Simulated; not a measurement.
## Zn_Ga in GaN (F-43m), charge +1

Wanted: the geometry of Zn_Ga at charge +1 in GaN (F-43m), and the states that it brings. We take a cell of 54 host atoms with 1 Ga taken out and 1 Zn put in.

Main program and level: unnamed code; plane-wave PAW DFT, r2SCAN; relaxation and single points of a defect supercell at fixed charge in a uniform background.

### Step 1. The starting structure

The cell holds 54 atoms: 26 Ga, 27 N and 1 Zn. Cell: a = 9.542 Å, b = 9.542 Å, c = 9.542 Å, α = 60.0°, β = 60.0°, γ = 60.0°. It derives from GaN (space group F-43m). Nearest the centre at fractional (0.333, 0.667, 0.667): Zn35 at 0.00 Å, N30 at 1.95 Å, N18 at 1.95 Å, N34 at 1.95 Å, N36 at 1.95 Å, Ga33 at 3.18 Å, Ga51 at 3.18 Å, Ga29 at 3.18 Å. The cell carries charge +1.

Coordinates:

```xyz
54
Lattice="0.0000 6.7473 6.7473 6.7473 0.0000 6.7473 6.7473 6.7473 0.0000" Properties=species:S:1:pos:R:3 pbc="T T T"
Ga    0.0000    0.0000    0.0000
N     1.1245    1.1245    1.1245
Ga    2.2491    2.2491    0.0000
N     3.3736    3.3736    1.1245
Ga    4.4982    4.4982    0.0000
N     5.6227    5.6227    1.1245
Ga    2.2491    0.0000    2.2491
N     3.3736    1.1245    3.3736
Ga    4.4982    2.2491    2.2491
N     5.6227    3.3736    3.3736
Ga    6.7473    4.4982    2.2491
N     7.8718    5.6227    3.3736
Ga    4.4982    0.0000    4.4982
N     5.6227    1.1245    5.6227
Ga    6.7473    2.2491    4.4982
N     7.8718    3.3736    5.6227
Ga    8.9964    4.4982    4.4982
N    10.1209    5.6227    5.6227
Ga    0.0000    2.2491    2.2491
N     1.1245    3.3736    3.3736
Ga    2.2491    4.4982    2.2491
N     3.3736    5.6227    3.3736
Ga    4.4982    6.7473    2.2491
N     5.6227    7.8718    3.3736
Ga    2.2491    2.2491    4.4982
N     3.3736    3.3736    5.6227
Ga    4.4982    4.4982    4.4982
N     5.6227    5.6227    5.6227
Ga    6.7473    6.7473    4.4982
N     7.8718    7.8718    5.6227
Ga    4.4982    2.2491    6.7473
N     5.6227    3.3736    7.8718
Ga    6.7473    4.4982    6.7473
N     7.8718    5.6227    7.8718
Zn    8.9964    6.7473    6.7473
N    10.1209    7.8718    7.8718
Ga    0.0000    4.4982    4.4982
N     1.1245    5.6227    5.6227
Ga    2.2491    6.7473    4.4982
N     3.3736    7.8718    5.6227
Ga    4.4982    8.9964    4.4982
N     5.6227   10.1209    5.6227
Ga    2.2491    4.4982    6.7473
N     3.3736    5.6227    7.8718
Ga    4.4982    6.7473    6.7473
N     5.6227    7.8718    7.8718
Ga    6.7473    8.9964    6.7473
N     7.8718   10.1209    7.8718
Ga    4.4982    4.4982    8.9964
N     5.6227    5.6227   10.1209
Ga    6.7473    6.7473    8.9964
N     7.8718    7.8718   10.1209
Ga    8.9964    8.9964    8.9964
N    10.1209   10.1209   10.1209
```

The host's dielectric constants go in as inputs: 6.00 for the electrons alone, 10.56 with the ions, computed on the host (DFPT, PBEsol, on the r2SCAN cell), and a cell off the functional's own equilibrium shifts the ionic part.

The cell's shortest repeat is 9.5 Å.

### Step 2. Relaxing the atoms, r2SCAN

Random displacements of about 0.05 Å break the site symmetry at the start, so that the relaxation can reach a distorted minimum if there is one. Forces are taken on a 2×2×2 shifted mesh. The cell holds 1 electron fewer than the neutral one, with a uniform background that keeps it neutral on the whole.

Input file qp1.relax/input.yaml:

```yaml
crystal:
  lattice:
    - [0.0, 6.74729083, 6.74729083]
    - [6.74729083, 0.0, 6.74729083]
    - [6.74729083, 6.74729083, 0.0]
  atoms:
    - { symbol: Ga, position: [0.0, 0.0, 0.0] }
    - { symbol: "N", position: [0.08333333, 0.08333333, 0.08333333] }
    - { symbol: Ga, position: [0.0, 0.0, 0.33333333] }
    - { symbol: "N", position: [0.08333333, 0.08333333, 0.41666667] }
    - { symbol: Ga, position: [0.0, 0.0, 0.66666667] }
    - { symbol: "N", position: [0.08333333, 0.08333333, 0.75] }
    - { symbol: Ga, position: [0.0, 0.33333333, 0.0] }
    - { symbol: "N", position: [0.08333333, 0.41666667, 0.08333333] }
    - { symbol: Ga, position: [0.0, 0.33333333, 0.33333333] }
    - { symbol: "N", position: [0.08333333, 0.41666667, 0.41666667] }
    - { symbol: Ga, position: [0.0, 0.33333333, 0.66666667] }
    - { symbol: "N", position: [0.08333333, 0.41666667, 0.75] }
    - { symbol: Ga, position: [0.0, 0.66666667, 0.0] }
    - { symbol: "N", position: [0.08333333, 0.75, 0.08333333] }
    - { symbol: Ga, position: [0.0, 0.66666667, 0.33333333] }
    - { symbol: "N", position: [0.08333333, 0.75, 0.41666667] }
    - { symbol: Ga, position: [0.0, 0.66666667, 0.66666667] }
    - { symbol: "N", position: [0.08333333, 0.75, 0.75] }
    - { symbol: Ga, position: [0.33333333, 0.0, 0.0] }
    - { symbol: "N", position: [0.41666667, 0.08333333, 0.08333333] }
    - { symbol: Ga, position: [0.33333333, 0.0, 0.33333333] }
    - { symbol: "N", position: [0.41666667, 0.08333333, 0.41666667] }
    - { symbol: Ga, position: [0.33333333, 0.0, 0.66666667] }
    - { symbol: "N", position: [0.41666667, 0.08333333, 0.75] }
    - { symbol: Ga, position: [0.33333333, 0.33333333, 0.0] }
    - { symbol: "N", position: [0.41666667, 0.41666667, 0.08333333] }
    - { symbol: Ga, position: [0.33333333, 0.33333333, 0.33333333] }
    - { symbol: "N", position: [0.41666667, 0.41666667, 0.41666667] }
    - { symbol: Ga, position: [0.33333333, 0.33333333, 0.66666667] }
    - { symbol: "N", position: [0.41666667, 0.41666667, 0.75] }
    - { symbol: Ga, position: [0.33333333, 0.66666667, 0.0] }
    - { symbol: "N", position: [0.41666667, 0.75, 0.08333333] }
    - { symbol: Ga, position: [0.33333333, 0.66666667, 0.33333333] }
    - { symbol: "N", position: [0.41666667, 0.75, 0.41666667] }
    - { symbol: Zn, position: [0.33333333, 0.66666667, 0.66666667] }
    - { symbol: "N", position: [0.41666667, 0.75, 0.75] }
    - { symbol: Ga, position: [0.66666667, 0.0, 0.0] }
    - { symbol: "N", position: [0.75, 0.08333333, 0.08333333] }
    - { symbol: Ga, position: [0.66666667, 0.0, 0.33333333] }
    - { symbol: "N", position: [0.75, 0.08333333, 0.41666667] }
    - { symbol: Ga, position: [0.66666667, 0.0, 0.66666667] }
    - { symbol: "N", position: [0.75, 0.08333333, 0.75] }
    - { symbol: Ga, position: [0.66666667, 0.33333333, 0.0] }
    - { symbol: "N", position: [0.75, 0.41666667, 0.08333333] }
    - { symbol: Ga, position: [0.66666667, 0.33333333, 0.33333333] }
    - { symbol: "N", position: [0.75, 0.41666667, 0.41666667] }
    - { symbol: Ga, position: [0.66666667, 0.33333333, 0.66666667] }
    - { symbol: "N", position: [0.75, 0.41666667, 0.75] }
    - { symbol: Ga, position: [0.66666667, 0.66666667, 0.0] }
    - { symbol: "N", position: [0.75, 0.75, 0.08333333] }
    - { symbol: Ga, position: [0.66666667, 0.66666667, 0.33333333] }
    - { symbol: "N", position: [0.75, 0.75, 0.41666667] }
    - { symbol: Ga, position: [0.66666667, 0.66666667, 0.66666667] }
    - { symbol: "N", position: [0.75, 0.75, 0.75] }
  host:
    repeats: [3, 3, 3]
    atoms:
      - { symbol: Ga, position: [0.0, 0.0, 0.0] }
      - { symbol: "N", position: [0.25, 0.25, 0.25] }
total_charge: 1
basis:
  ecutwfc: 500
  xc_grid: 2
hamiltonian:
  xc: r2scan
  pseudopotentials: { kind: paw, paw: { folder: soft_1 } }
kpoints:
  mp_grid: { grid: [2, 2, 2], shift: [0.5, 0.5, 0.5] }
scf:
  occupations: { method: fixed }
  max_iter: 80
output:
  forces: true
  charged_corrections:
    epsilon: 6.0
    static_epsilon: 10.56
    defect_position: [0.333333, 0.666667, 0.666667]
relax:
  f_tol: 0.02
  max_steps: 80
  random_displacement: { amplitude: 0.05, seed: 4350 }
checkpoint:
  write: "../qp1.relax.run"
  compress: false
  write_wavefunctions: true
  write_every: 100000
```

Started as:

```
> dft run input.yaml --threads 4 --pin off --max-ram 15073MiB --backend cpu --events-out ev --progress --plain --runs-dir out
```

Numbers of over 12 decimals in the logs are rounded to 6 here.

Output:

```text
[... repeated set-up lines and file paths are left out, and long positions are rounded to six places ...]
Engine: dft, aarch64-unknown-linux-gnu
Pseudopotentials: kind: paw
Pseudopotential: Ga, paw, valence charge 13, recommended cutoff 500 eV (meta_gga), soft_1/Ga.paw
Pseudopotential: N, paw, valence charge 5, recommended cutoff 500 eV (meta_gga), soft_1/N.paw
Pseudopotential: Zn, paw, valence charge 12, recommended cutoff 500 eV (meta_gga), soft_1/Zn.paw
Functional definition: r2SCAN
  parameter k0 = 0.174
  parameter k1 = 0.065
  parameter a1 = 4.9479
  exchange = r2scan_x(k0 = k0, k1 = k1, a1 = a1)
  correlation = r2scan_c
Crystal: 54 atoms, lattice volume = 614.353 Å³
Basis set: ecut = 500 eV, 15593 PW (Γ), exchange–correlation on 144×144×144 points (8 copies of the dense FFT grid, shifted against one another)
Bands: 296, of which v1, the nominal top of the filled ones, is band 242 counted from 1 (241 counted from 0)
Symmetry: 1 space group operations
k-points: 4 of 8 (time reversal used)
Non-local potential: Ga, projectors of the file, l = 0: 2, l = 1: 2, l = 2: 3, l = 3: 1
Non-local potential: N, projectors of the file, l = 0: 2, l = 1: 2, l = 2: 1
Non-local potential: Zn, projectors of the file, l = 0: 2, l = 1: 2, l = 2: 3, l = 3: 1
PAW form: soft (Blöchl's): semilocal exchange-correlation on the pseudo side does not see the compensation charge
PAW frozen core: Ga, regenerated for the run's functional (the file was generated under x = pbe(κ = 0.804, μ = 0.219515), c = pbe(β = 0.066725))
PAW frozen core: N, regenerated for the run's functional (the file was generated under x = pbe(κ = 0.804, μ = 0.219515), c = pbe(β = 0.066725))
PAW frozen core: Zn, regenerated for the run's functional (the file was generated under x = pbe(κ = 0.804, μ = 0.219515), c = pbe(β = 0.066725))
PAW one-centre angular grid: Ga, 590 points (default); XC on 160 Gauss nodes
PAW one-centre angular grid: N, 302 points (default); XC on 160 Gauss nodes
PAW one-centre angular grid: Zn, 590 points (default); XC on 160 Gauss nodes
Initial density: superposition of atomic densities (chi_scale 0.1, normalization cell, long waves kept (reshape's long-wave potential 0.06 eV rms))
Initial wavefunctions: pseudopotential atomic-orbital guess
Functional: x = r2scan, c = r2scan; τ floored in thin density (d = 2e-4 eV/Å³)
SCF iter   1: F=—  HF=-112316.857639 eV  |F-HF|=—  |Δ(HF+E_count)|=         —  Δρ=1.19e-1  dr2=6.56e1  dr2_τ=7.18e0  ethr=3.10e-3  ⟨swp⟩=5.0  Hψ=3241  notcnv=0  defer=199
preconditioner: auto → Resta (q_TF=auto, 2.622 Å⁻¹)  ε∞=4.4  [insulator: Δε(μ)=0.041 eV  Ē_g=17.839 eV  n_scr=168 (ndim 8)  ℏωp=33.0 eV  f_vac=0.000  ε∞_Penn≈4.4]
SCF iter   2: F=—  HF=-112302.365939 eV  |F-HF|=—  |Δ(HF+E_count)|=    1.45e1  Δρ=5.25e-2  dr2=9.64e0  dr2_τ=9.34e-1  ethr=3.10e-3  ⟨swp⟩=2.0  Hψ=2278  notcnv=0  defer=205
SCF iter   3: F=—  HF=-112303.137539 eV  |F-HF|=—  |Δ(HF+E_count)|=   7.72e-1  Δρ=2.16e-2  dr2=3.10e0  dr2_τ=2.30e-1  ethr=1.99e-3  ⟨swp⟩=2.0  Hψ=1468  notcnv=0  defer=208
SCF iter   4: F=—  HF=-112303.235572 eV  |F-HF|=—  |Δ(HF+E_count)|=   9.80e-2  Δρ=1.70e-2  dr2=2.90e0  dr2_τ=2.28e-1  ethr=6.41e-4  ⟨swp⟩=2.0  Hψ=1785  notcnv=0  defer=208
SCF iter   5: F=—  HF=-112302.884478 eV  |F-HF|=—  |Δ(HF+E_count)|=   3.51e-1  Δρ=4.90e-3  dr2=1.10e-1  dr2_τ=4.22e-3  ethr=6.00e-4  ⟨swp⟩=2.0  Hψ=1866  notcnv=0  defer=208
SCF iter   6: F=—  HF=-112302.915827 eV  |F-HF|=—  |Δ(HF+E_count)|=   3.13e-2  Δρ=3.51e-3  dr2=7.07e-2  dr2_τ=5.46e-3  ethr=2.27e-5  ⟨swp⟩=3.0  Hψ=2172  notcnv=0  defer=208
SCF iter   7: F=—  HF=-112302.915316 eV  |F-HF|=—  |Δ(HF+E_count)|=   5.11e-4  Δρ=1.68e-3  dr2=1.69e-2  dr2_τ=9.14e-4  ethr=1.46e-5  ⟨swp⟩=2.0  Hψ=1867  notcnv=0  defer=208
SCF iter   8: F=—  HF=-112302.913118 eV  |F-HF|=—  |Δ(HF+E_count)|=   2.20e-3  Δρ=9.79e-4  dr2=6.42e-3  dr2_τ=3.37e-4  ethr=3.49e-6  ⟨swp⟩=2.0  Hψ=1862  notcnv=0  defer=208
SCF iter   9: F=—  HF=-112302.912474 eV  |F-HF|=—  |Δ(HF+E_count)|=   6.43e-4  Δρ=3.69e-4  dr2=8.03e-4  dr2_τ=2.29e-5  ethr=1.33e-6  ⟨swp⟩=2.0  Hψ=1086  notcnv=0  defer=199
SCF iter  10: F=—  HF=-112302.912444 eV  |F-HF|=—  |Δ(HF+E_count)|=   3.01e-5  Δρ=1.45e-4  dr2=1.24e-4  dr2_τ=1.21e-5  ethr=1.66e-7  ⟨swp⟩=2.0  Hψ=1312  notcnv=0  defer=208
SCF iter  11: F=—  HF=-112302.912444 eV  |F-HF|=—  |Δ(HF+E_count)|=   6.80e-7  Δρ=4.37e-5  dr2=1.08e-5  dr2_τ=1.18e-6  ethr=2.55e-8  ⟨swp⟩=2.0  Hψ=2008  notcnv=0  defer=208
SCF iter  12: F=-112302.912444 eV  HF=-112302.912445 eV  |F-HF|=5.24e-7  |Δ(HF+E_count)|=   1.14e-6  Δρ=1.95e-5  dr2=1.72e-6  dr2_τ=1.64e-7  ethr=2.07e-9  ⟨swp⟩=4.0  Hψ=3454  notcnv=0
SCF 1 converged in 12 iterations: F = -112302.912444 eV  dr2 = 1.72e-6
  greatest PAW one-centre occupation: 0.994 electrons in one spin orbital (limit 2), on the Ga atom at site 14 (counted from 0), in its partial waves of l = 2
relax step   1: F+E_penalty+E_count = -112302.91244419 eV  Δ(F+E_penalty+E_count) = +0.000e0 eV  max|allowed force component| = 1.452e0 eV/Å  Δτ_max = 0.0000 Å  (12 SCF iters, dr2 threshold 1.00e-5 eV, accepted)
[... the SCF cycles and remarks between the steps are left out from here to the last step ...]
relax step   2: F+E_penalty+E_count = -112303.82496101 eV  Δ(F+E_penalty+E_count) = -9.125e-1 eV  max|allowed force component| = 9.918e-1 eV/Å  Δτ_max = 0.0504 Å  (8 SCF iters, dr2 threshold 1.00e-4 eV, accepted)
relax step   3: F+E_penalty+E_count = -112304.19891857 eV  Δ(F+E_penalty+E_count) = -3.740e-1 eV  max|allowed force component| = 1.361e-1 eV/Å  Δτ_max = 0.0551 Å  (24 SCF iters, dr2 threshold 6.15e-5 eV, accepted)
relax step   4: F+E_penalty+E_count = -112304.20260511 eV  Δ(F+E_penalty+E_count) = -3.687e-3 eV  max|allowed force component| = 5.610e-2 eV/Å  Δτ_max = 0.0101 Å  (27 SCF iters, dr2 threshold 1.16e-6 eV, accepted)
SCF iter   1: F=—  HF=-112304.203162 eV  |F-HF|=—  |Δ(HF+E_count)|=         —  Δρ=2.17e-3  dr2=1.90e-2  dr2_τ=1.64e-3  ethr=5.12e-6  ⟨swp⟩=4.8  Hψ=2633  notcnv=0  defer=208
SCF iter   2: F=—  HF=-112304.208236 eV  |F-HF|=—  |Δ(HF+E_count)|=   5.07e-3  Δρ=2.75e-3  dr2=4.43e-2  dr2_τ=3.32e-3  ethr=3.92e-6  ⟨swp⟩=2.0  Hψ=1350  notcnv=0  defer=208  recentre
SCF iter   3: F=—  HF=-112304.203757 eV  |F-HF|=—  |Δ(HF+E_count)|=   4.48e-3  Δρ=1.73e-3  dr2=1.20e-2  dr2_τ=4.87e-4  ethr=3.92e-6  ⟨swp⟩=2.0  Hψ=1865  notcnv=0  defer=208
SCF iter   4: F=—  HF=-112304.203320 eV  |F-HF|=—  |Δ(HF+E_count)|=   4.37e-4  Δρ=1.53e-3  dr2=9.17e-3  dr2_τ=1.04e-4  ethr=2.47e-6  ⟨swp⟩=1.0  Hψ=986  notcnv=0  defer=198
[...]
SCF iter  20: F=—  HF=-112304.203085 eV  |F-HF|=—  |Δ(HF+E_count)|=   3.49e-6  Δρ=5.14e-4  dr2=1.01e-3  dr2_τ=2.07e-5  ethr=4.47e-8  ⟨swp⟩=1.0  Hψ=986  notcnv=0  defer=198  recentre
SCF iter  21: F=—  HF=-112304.203083 eV  |F-HF|=—  |Δ(HF+E_count)|=   1.42e-6  Δρ=2.44e-4  dr2=2.26e-4  dr2_τ=4.48e-6  ethr=4.47e-8  ⟨swp⟩=1.0  Hψ=986  notcnv=0  defer=198
SCF iter  22: F=—  HF=-112304.203081 eV  |F-HF|=—  |Δ(HF+E_count)|=   2.29e-6  Δρ=6.69e-5  dr2=1.71e-5  dr2_τ=7.27e-7  ethr=4.47e-8  ⟨swp⟩=1.0  Hψ=986  notcnv=0  defer=198
SCF iter  23: F=—  HF=-112304.203034 eV  |F-HF|=—  |Δ(HF+E_count)|=   4.67e-5  Δρ=2.19e-5  dr2=1.76e-6  dr2_τ=6.91e-8  ethr=3.54e-9  ⟨swp⟩=1.0  Hψ=986  notcnv=0  defer=198
SCF iter  24: F=—  HF=-112304.203034 eV  |F-HF|=—  |Δ(HF+E_count)|=   3.14e-8  Δρ=6.80e-5  dr2=1.77e-5  dr2_τ=5.87e-7  ethr=3.64e-10  ⟨swp⟩=1.0  Hψ=986  notcnv=0  defer=198  recentre
SCF iter  25: F=—  HF=-112304.203034 eV  |F-HF|=—  |Δ(HF+E_count)|=   3.07e-8  Δρ=1.71e-5  dr2=1.13e-6  dr2_τ=6.37e-8  ethr=3.64e-10  ⟨swp⟩=1.0  Hψ=986  notcnv=0  defer=198
SCF iter  26: F=—  HF=-112304.203034 eV  |F-HF|=—  |Δ(HF+E_count)|=   1.05e-8  Δρ=1.63e-5  dr2=1.02e-6  dr2_τ=2.64e-8  ethr=2.34e-10  ⟨swp⟩=1.0  Hψ=986  notcnv=0  defer=198
SCF iter  27: F=—  HF=-112304.203034 eV  |F-HF|=—  |Δ(HF+E_count)|=   2.17e-9  Δρ=6.65e-6  dr2=1.67e-7  dr2_τ=1.17e-8  ethr=2.10e-10  ⟨swp⟩=1.0  Hψ=986  notcnv=0  defer=198
SCF iter  28: F=—  HF=-112304.203034 eV  |F-HF|=—  |Δ(HF+E_count)|=   3.96e-9  Δρ=1.21e-5  dr2=5.53e-7  dr2_τ=1.35e-8  ethr=3.44e-11  ⟨swp⟩=1.0  Hψ=986  notcnv=0  defer=198  recentre
SCF iter  29: F=—  HF=-112304.203034 eV  |F-HF|=—  |Δ(HF+E_count)|=  5.68e-10  Δρ=8.31e-6  dr2=2.62e-7  dr2_τ=6.80e-9  ethr=3.44e-11  ⟨swp⟩=1.0  Hψ=986  notcnv=0  defer=198
SCF iter  30: F=-112304.203034 eV  HF=-112304.203034 eV  |F-HF|=8.59e-9  |Δ(HF+E_count)|=  4.95e-10  Δρ=1.87e-6  dr2=1.35e-8  dr2_τ=7.46e-10  ethr=2.07e-11  ⟨swp⟩=1.0  Hψ=2186  notcnv=0
SCF 5 converged in 30 iterations: F = -112304.203034 eV  dr2 = 1.35e-8
relax step   5: F+E_penalty+E_count = -112304.20303438 eV  Δ(F+E_penalty+E_count) = -4.293e-4 eV  max|allowed force component| = 9.935e-3 eV/Å  Δτ_max = 0.0051 Å  (30 SCF iters, accepted)
NSCF: frozen V_eff on 4 k-points
the band table was solved once a step of the walk had ended and its energy, with any forces and stress, was formed, with the checks that follow a solve (4554 applications of the Hamiltonian). They found nothing against the state; [...]
WARN: a fill by count may have filled part of one level: at k-index 0 the highest filled band, 9.378112 eV, and the lowest empty band, 9.378283 eV, stand 1.709e-4 eV apart, within the solve's uncertainty, 3.162e-4 eV. [...]
iter 1 solved again at ethr=1.01e-11 eV; its pass at ethr=3.10e-3 eV (dr2=4.90e-8 eV) is discarded
SCF iter   1: F=—  HF=-112304.203034 eV  |F-HF|=—  |Δ(HF+E_count)|=         —  Δρ=1.87e-6  dr2=1.35e-8  dr2_τ=7.45e-10  ethr=1.01e-11  ⟨swp⟩=1.0  Hψ=3296  notcnv=0
SCF iter   2: F=—  HF=-112304.203035 eV  |F-HF|=—  |Δ(HF+E_count)|=   1.23e-7  Δρ=1.25e-4  dr2=5.99e-5  dr2_τ=1.95e-6  ethr=2.78e-12  ⟨swp⟩=3.0  Hψ=2440  notcnv=0  recentre
SCF iter   3: F=-112304.203034 eV  HF=-112304.203034 eV  |F-HF|=8.59e-9  |Δ(HF+E_count)|=   1.23e-7  Δρ=1.91e-6  dr2=1.38e-8  dr2_τ=4.43e-10  ethr=2.78e-12  ⟨swp⟩=1.0  Hψ=3058  notcnv=0
SCF 6 converged in 3 iterations: F = -112304.203034 eV  dr2 = 1.38e-8
NSCF: frozen V_eff on 4 k-points
the band table was solved once a step of the walk had ended and its energy, with any forces and stress, was formed, with the checks that follow a solve (3596 applications of the Hamiltonian). They found nothing against the state; [...]
WARN: a fill by count may have filled part of one level: at k-index 0 the highest filled band, 9.378112 eV, and the lowest empty band, 9.378283 eV, stand 1.710e-4 eV apart, within the solve's uncertainty, 3.162e-4 eV. [...]
SCF converged after 3 iterations
Free energy (F): -112304.203034 eV
Harris-Foulkes:  -112304.203034 eV  (|F-HF|=8.59e-9)
Internal energy: -112304.203034 eV  (E = F + TS)
E sigma→0 (E₀):  -112304.203034 eV
Fermi energy:    9.378112 eV
--- Per-component energies (eV) ---
  E_band       = -375.035582
  E_kinetic    = 6506.710073
  E_local      = -38772.009121  (includes V_loc(G=0)·N_el)
  E_nonlocal   = -519.899125
  E_hartree    = 24082.939457
  E_xc         = -3128.780138
  E_vxc        = -3758.280324  (∫ρ·V_xc dr)
  E_paw        = -57716.455851  (= ΣΔE_a)
  E_vpaw       = -12202.764953  (= ΣTr[D̂ρ^β])
  E_aug_tail   = 0.000515  (compensation charges beyond the density's cutoff)
  E_vtau       = 205.328404  (kinetic-family band-sum trace: ∫τ·v_τ [+ j·A + Jᵃ·Aᵃ] dr)
  E_ewald      = -42738.748278
  E_core_change = -17.960565  (= ΣΔE_core)
  E_smearing   = -0.000000  (= −TS)
  E_closure    = -0.000000  (closes the sum)
  E_deformation_potential = 17.977963  (in the stress; not in F)
  Σ components = -112304.203034   (vs F -112304.203034, Δ=0.00e0)
--- Forces (eV/Å), atoms counted from 1 ---
  atom   1  Ga    -0.00248927    -0.00003837     0.00018970
  atom   2  N      0.00168668     0.00357999    -0.00079696
  [... 14 atoms left out ...]
  atom  17  Ga     0.00139605     0.00248791    -0.00061701
  atom  18  N     -0.00719113    -0.00324497     0.00603575
  [... 6 atoms left out ...]
  atom  25  Ga     0.00153320    -0.00101945     0.00029197
  [... 3 atoms left out ...]
  atom  29  Ga    -0.00225762     0.00061675     0.00029910
  atom  30  N     -0.00252250     0.00350883     0.00480626
  [... 2 atoms left out ...]
  atom  33  Ga    -0.00232142     0.00264460    -0.00240534
  atom  34  N     -0.00419632    -0.00896285     0.00797039
  atom  35  Zn     0.00985912     0.00702898    -0.00529202
  atom  36  N     -0.00418154    -0.00329536     0.00352783
  [... 10 atoms left out ...]
  atom  47  Ga     0.00150261     0.00284786    -0.00947004
  [... 7 atoms left out ...]
  max |Σ_I F_I| component: 3.39e-3 eV/Å
--- Charged-cell corrections in eV (Makov–Payne, q = +1.000 e, ε = 10.560) ---
  F (periodic)     = -112304.203034  (uncorrected; the corrections below are reported, never added to it)
  E_corr1          = +0.231646  (monopole, q²α_M/2εL)
  F Makov-Payne    = -112303.971388  (F + E_corr1; no measured alignment; for a localised charge, not one spread in a band: unchecked)
  no potential alignment in this run, which stands beside a crystal: run the host's input off dft write-host-input, and read the two finished runs by dft place-levels (neither reads a slab, a wire or a sheet, whose cell leaves a vacuum)
--- Band table (eV) ---
  k-point 0: bands = ["-7.3266", "-6.8535", "-6.6630", "-6.6628", [... 288 left out ...] "18.5933", "18.7802", "18.8729", "19.0375"]
  k-point 1: bands = ["-7.1418", "-6.9794", "-6.8337", "-6.7368", [... 288 left out ...] "18.4486", "18.4495", "18.7910", "19.1987"]
  [... further k-points left out ...]
--- Relaxed structure (5 steps of the walk, 5 accepted, 0 SCFs on fresh bases) ---
  F+E_penalty+E_count = -112304.20303438 eV   max|allowed force component| = 9.935e-3 eV/Å
  atoms:
    - { symbol: Ga, position: [-0.000194, 0.000569, 1.7668054073159993e-5] }
    - { symbol: N, position: [0.083131, 0.083734, 0.083171] }
    [... 14 atoms left out ...]
    - { symbol: Ga, position: [4.759320512198739e-5, 0.666986, 0.666502] }
    - { symbol: N, position: [0.075501, 0.752188, 0.752025] }
    [... 6 atoms left out ...]
    - { symbol: Ga, position: [0.332659, 0.335038, -0.000229] }
    [... 3 atoms left out ...]
    - { symbol: Ga, position: [0.332919, 0.334169, 0.666408] }
    - { symbol: N, position: [0.418186, 0.409658, 0.751797] }
    [... 2 atoms left out ...]
    - { symbol: Ga, position: [0.332898, 0.667136, 0.333581] }
    - { symbol: N, position: [0.418143, 0.752320, 0.409310] }
    - { symbol: Zn, position: [0.333839, 0.667980, 0.667171] }
    - { symbol: N, position: [0.418012, 0.752148, 0.751688] }
    [... 10 atoms left out ...]
    - { symbol: Ga, position: [0.666283, 0.335051, 0.666177] }
    [... 7 atoms left out ...]
```

Wall time 9.3 min (4 threads of Arm Neoverse V1, shared host); peak memory 5.1 GiB; 36 min of CPU time.

(Continued in part 2 of 2.)

[Logs are printed without paths, hosts, clocks, repeated set-up lines and the standing remarks that a program may print on its own settings, such as how far it seeks lower states.]

[Hosts, paths, dates, database ids (printed as entryN), source tags and the programs' standing remarks are cut or masked in the printed files.]

[A defect's name tells the site on which it was built; relaxed atoms can leave that site.]

[For some hosts the program warned that the k-mesh of the response run may be too coarse for force constants and the static dielectric constant; such warnings are not shown here.]
